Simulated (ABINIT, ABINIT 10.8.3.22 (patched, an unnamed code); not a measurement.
# Converging GW for NaF (Villiaumite) in ABINIT

Aim: raise bands and screening cutoff together for NaF (Villiaumite) and follow gap and time.

Main program and level: ABINIT 10.8.3.22 (patched build); PBEsol and many-body steps on it, plane waves.

Report form: the programs' logs are mostly left out.

**1. The structure**

Symmetry: Fm-3m, No. 225, cubic system. The conventional cell has a = 4.640 Å, b = 4.640 Å, c = 4.640 Å, α = 90.00°, β = 90.00°, γ = 90.00°. Nearest to Na lie 6 F at 2.32 Å. F has 6 Na at 2.32 Å nearest. Farther neighbours and most contacts between anions are not listed.

The cell and positions come from the Crystallography Open Database and are kept as given unless a step says otherwise.

**2. Empty states on the mesh, 4×4×4 mesh, 90 bands**

This step: ABINIT 10.8.3.22 (patched build); DFT, PBEsol, plane waves, norm-conserving pseudopotentials.

The sums over transitions need many empty states on a uniform mesh; this step solves for them.

File run.abi:

```
acell 3*1.0 Angstrom
rprim 
  -0.000000000000 2.320000000000 2.320000000000
  2.320000000000 -0.000000000000 2.320000000000
  2.320000000000 2.320000000000 -0.000000000000
ntypat 2
znucl 11 9
natom 2
typat 1 2
xred 
  0.000000000000 0.000000000000 0.000000000000
  0.500000000000 0.500000000000 0.500000000000
pp_dirpath "pseudos"
pseudos "Na.upf, F.upf"
ecut 38
ngkpt 4 4 4
nshiftk 1
shiftk 0 0 0
kptopt 1
chksymbreak 0
iscf -2
irdden 1
istwfk *1
nband 90
nbdbuf 8
tolwfr 1e-09
nstep 60
prtvol 0
indata_prefix "in"
outdata_prefix "out"
tmpdata_prefix "tmp"
```

On the command line:

```
> abinit run.abi > log
```

The job ended after 22 s (1 MPI rank of Arm Neoverse V2, shared host; peak memory 0.08 GiB).

Numbers from this step:

```yaml
gap: 6.181 eV
k_of_the_valence_top: 0, 0, 0
k_of_the_conduction_bottom: 0, 0, 0
least_direct_gap: 6.181 eV
k_points_computed: 8
lowest_point_of_the_top_converged_band_above_the_valence_top: 116.0911 eV
```

On this mesh the gap is 6.181 eV.

The density comes from a self-consistent run that is not shown.

**3. Screening, 4×4×4 mesh, 17 bands, screening to 76.2 eV**

The RPA dielectric matrix is built and inverted for each q.

This step: RPA screening on PBEsol, plane waves, norm-conserving pseudopotentials.

run.abi: that of step 2 with these lines changed.

```diff
@@ -20,10 +20,11 @@
 chksymbreak 0
-iscf -2
-irdden 1
 istwfk *1
-nband 90
-nbdbuf 8
-tolwfr 1e-09
-nstep 60
-prtvol 0
+occopt 1
+irdwfk 1
+optdriver 3
+nband 17
+ecuteps 2.8
+inclvkb 2
+awtr 1
+symchi 1
 indata_prefix "in"
```

On the command line:

```
> abinit run.abi > log
```

Elapsed: 3.1 s, on 1 MPI rank; peak memory 0.12 GiB.

Numbers from this step:

* ε∞ with local fields, on this mesh, along the program's q direction: 1.769
* the same without local fields: 1.811
* plasma frequency: 29.72 eV
* plane waves in the screening matrix: 27

Local fields lower ε∞ by 2 %. On a Γ-centred mesh this coarse the value itself is usually too large, while a short band sum pulls it down.

**4. 17 bands, 76.2 eV**

The self-energy is evaluated for the states that the input lists, and the levels follow from it, in one-shot runs by the linearised quasiparticle equation.

This step: G0W0 on PBEsol, plane waves, norm-conserving pseudopotentials.

run.abi: that of step 3 with these lines changed.

```diff
@@ -23,8 +23,15 @@
 irdwfk 1
-optdriver 3
+optdriver 4
 nband 17
+gwcalctyp 0
+ecutsigx 38
+symsigma 1
+nkptgw 1
+kptgw 
+  0.0000000000 0.0000000000 0.0000000000
+bdgw 
+  6 12
 ecuteps 2.8
-inclvkb 2
-awtr 1
-symchi 1
+irdscr 1
+ppmodel 1
 indata_prefix "in"
```

On the command line:

```
> abinit run.abi > log
```

Wall time 1.8 s (1 MPI rank); peak memory 0.14 GiB.

This step gave:

- G0W0 gap on the points computed: 11.07 eV
- starting gap on the mesh: 6.181 eV
- k of the valence top: 0, 0, 0
- k of the conduction bottom: 0, 0, 0
- Z at the valence top: 0.826
- Z at the conduction bottom: 0.906
- least direct G0W0 gap on the computed points: 11.07 eV

The gap on the mesh goes from 6.18 eV to 11.07 eV, a correction of +4.89 eV.

**5. Screening, 4×4×4 mesh, 38 bands, screening to 141.5 eV**

This step: RPA screening on PBEsol, plane waves, norm-conserving pseudopotentials.

run.abi: that of step 4 with these lines changed.

```diff
@@ -23,15 +23,8 @@
 irdwfk 1
-optdriver 4
-nband 17
-gwcalctyp 0
-ecutsigx 38
-symsigma 1
-nkptgw 1
-kptgw 
-  0.0000000000 0.0000000000 0.0000000000
-bdgw 
-  6 12
-ecuteps 2.8
-irdscr 1
-ppmodel 1
+optdriver 3
+nband 38
+ecuteps 5.2
+inclvkb 2
+awtr 1
+symchi 1
 indata_prefix "in"
```

On the command line:

```
> abinit run.abi > log
```

Run time: 8.5 s. Hardware: 1 MPI rank; peak memory 0.14 GiB.

This step gave:

| Quantity | Value |
| --- | --- |
| ε∞ with local fields, on this mesh, along the program's q direction | 1.817 |
| the same without local fields | 1.904 |
| plasma frequency | 29.72 eV |
| plane waves in the screening matrix | 113 |

**6. 38 bands, 141.5 eV**

This step: G0W0 on PBEsol, plane waves, norm-conserving pseudopotentials.

run.abi: that of step 5 with these lines changed.

```diff
@@ -23,8 +23,15 @@
 irdwfk 1
-optdriver 3
+optdriver 4
 nband 38
+gwcalctyp 0
+ecutsigx 38
+symsigma 1
+nkptgw 1
+kptgw 
+  0.0000000000 0.0000000000 0.0000000000
+bdgw 
+  6 12
 ecuteps 5.2
-inclvkb 2
-awtr 1
-symchi 1
+irdscr 1
+ppmodel 1
 indata_prefix "in"
```

On the command line:

```
> abinit run.abi > log
```

Elapsed: 2.9 s, on 1 MPI rank; peak memory 0.14 GiB.

This step gave:

* G0W0 gap on the points computed: 10.45 eV
* starting gap on the mesh: 6.181 eV
* k of the valence top: 0, 0, 0
* k of the conduction bottom: 0, 0, 0
* Z at the valence top: 0.822
* Z at the conduction bottom: 0.904
* least direct G0W0 gap on the computed points: 10.45 eV

Against G0W0 in ABINIT (4×4×4 mesh, 17 bands, screening to 76.2 eV, Godby-Needs plasmon pole), the gap moves by −0.618 eV.

**7. Screening, 4×4×4 mesh, 82 bands, screening to 217.7 eV**

This step: RPA screening on PBEsol, plane waves, norm-conserving pseudopotentials.

run.abi: that of step 6 with these lines changed.

```diff
@@ -23,15 +23,8 @@
 irdwfk 1
-optdriver 4
-nband 38
-gwcalctyp 0
-ecutsigx 38
-symsigma 1
-nkptgw 1
-kptgw 
-  0.0000000000 0.0000000000 0.0000000000
-bdgw 
-  6 12
-ecuteps 5.2
-irdscr 1
-ppmodel 1
+optdriver 3
+nband 82
+ecuteps 8
+inclvkb 2
+awtr 1
+symchi 1
 indata_prefix "in"
```

On the command line:

```
> abinit run.abi > log
```

Run time: 24 s. Hardware: 1 MPI rank; peak memory 0.24 GiB.

Numbers from this step:

```
ε∞ with local fields, on this mesh, along the program's q direction : 1.826
the same without local fields                                       : 1.925
plasma frequency                                                    : 29.72 eV
plane waves in the screening matrix                                 : 169
```

**8. 82 bands, 217.7 eV**

This step: G0W0 on PBEsol, plane waves, norm-conserving pseudopotentials.

run.abi: that of step 7 with these lines changed.

```diff
@@ -23,8 +23,15 @@
 irdwfk 1
-optdriver 3
+optdriver 4
 nband 82
+gwcalctyp 0
+ecutsigx 38
+symsigma 1
+nkptgw 1
+kptgw 
+  0.0000000000 0.0000000000 0.0000000000
+bdgw 
+  6 12
 ecuteps 8
-inclvkb 2
-awtr 1
-symchi 1
+irdscr 1
+ppmodel 1
 indata_prefix "in"
```

On the command line:

```
> abinit run.abi > log
```

Run time: 7 s. Hardware: 1 MPI rank; peak memory 0.25 GiB.

Numbers from this step:

| Quantity | Value |
| --- | --- |
| G0W0 gap on the points computed | 10.50 eV |
| starting gap on the mesh | 6.181 eV |
| k of the valence top | 0, 0, 0 |
| k of the conduction bottom | 0, 0, 0 |
| least direct G0W0 gap on the computed points | 10.50 eV |

Against G0W0 in ABINIT (4×4×4 mesh, 38 bands, screening to 141.5 eV, Godby-Needs plasmon pole), the gap moves by +0.050 eV.

**9. The runs together**

Times are wall times on 1 MPI rank of Arm Neoverse V2, shared host, good to a factor of about two. A run's time includes the screening step that it read.

| run | mesh | bands | screening cutoff (eV) | DFT gap (eV) | gap on the mesh (eV) | direct (eV) | ε∞ used | time |
| --- | --- | --- | --- | --- | --- | --- | --- | --- |
| 17 bands, 76.2 eV | 4×4×4 | 17 | 76.2 | 6.181 | 11.071 | 11.071 | 1.77 | 4.9 s |
| 38 bands, 141.5 eV | 4×4×4 | 38 | 141.5 | 6.181 | 10.453 | 10.453 | 1.82 | 11 s |
| 82 bands, 217.7 eV | 4×4×4 | 82 | 217.7 | 6.181 | 10.503 | 10.503 | 1.83 | 31 s |

**10. Summary of results**

```json
{"17 bands, 76.2 eV": "11.071 eV", "38 bands, 141.5 eV": "10.453 eV", "82 bands, 217.7 eV": "10.503 eV", "known limits": "not at the basis limit; coarse k mesh"}
```

**Reading.** From the first rung to the last the gap moves by −0.57 eV for 6.2 times the time. The gap turns back along the series, so no limit is drawn from it. In the G0W0 runs levels were corrected at 1 k point alone, so a gap called «on the mesh» is the least over those, and an edge elsewhere would be missed. The 4×4×4 mesh is coarse for this cell, which bears on the long-range parts of exchange and screening.

[Paths, hosts, dates, memory and timing lines, banners, echoed tables and standing remarks are left out of the program output.]

[Logs are printed without paths, hosts, clocks, repeated set-up lines and the standing remarks that a program may print on its own settings, such as how far it seeks lower states.]

[Runs of the session that timed out or met a known fault of the program may be left out.]

[Hosts, paths, dates, database ids (printed as entryN), source tags and the programs' standing remarks are cut or masked in the printed files.]

[G0W0 gaps are taken among the corrected bands and points alone; a level outside them can change the order at an edge.]

[Where the unnamed code stands beside ABINIT at settings called matched, ABINIT's density can come from a denser mesh and the files from another edition; pairs whose starting gaps differed by over 0.03 eV were left out, so agreement reads better than it is.]
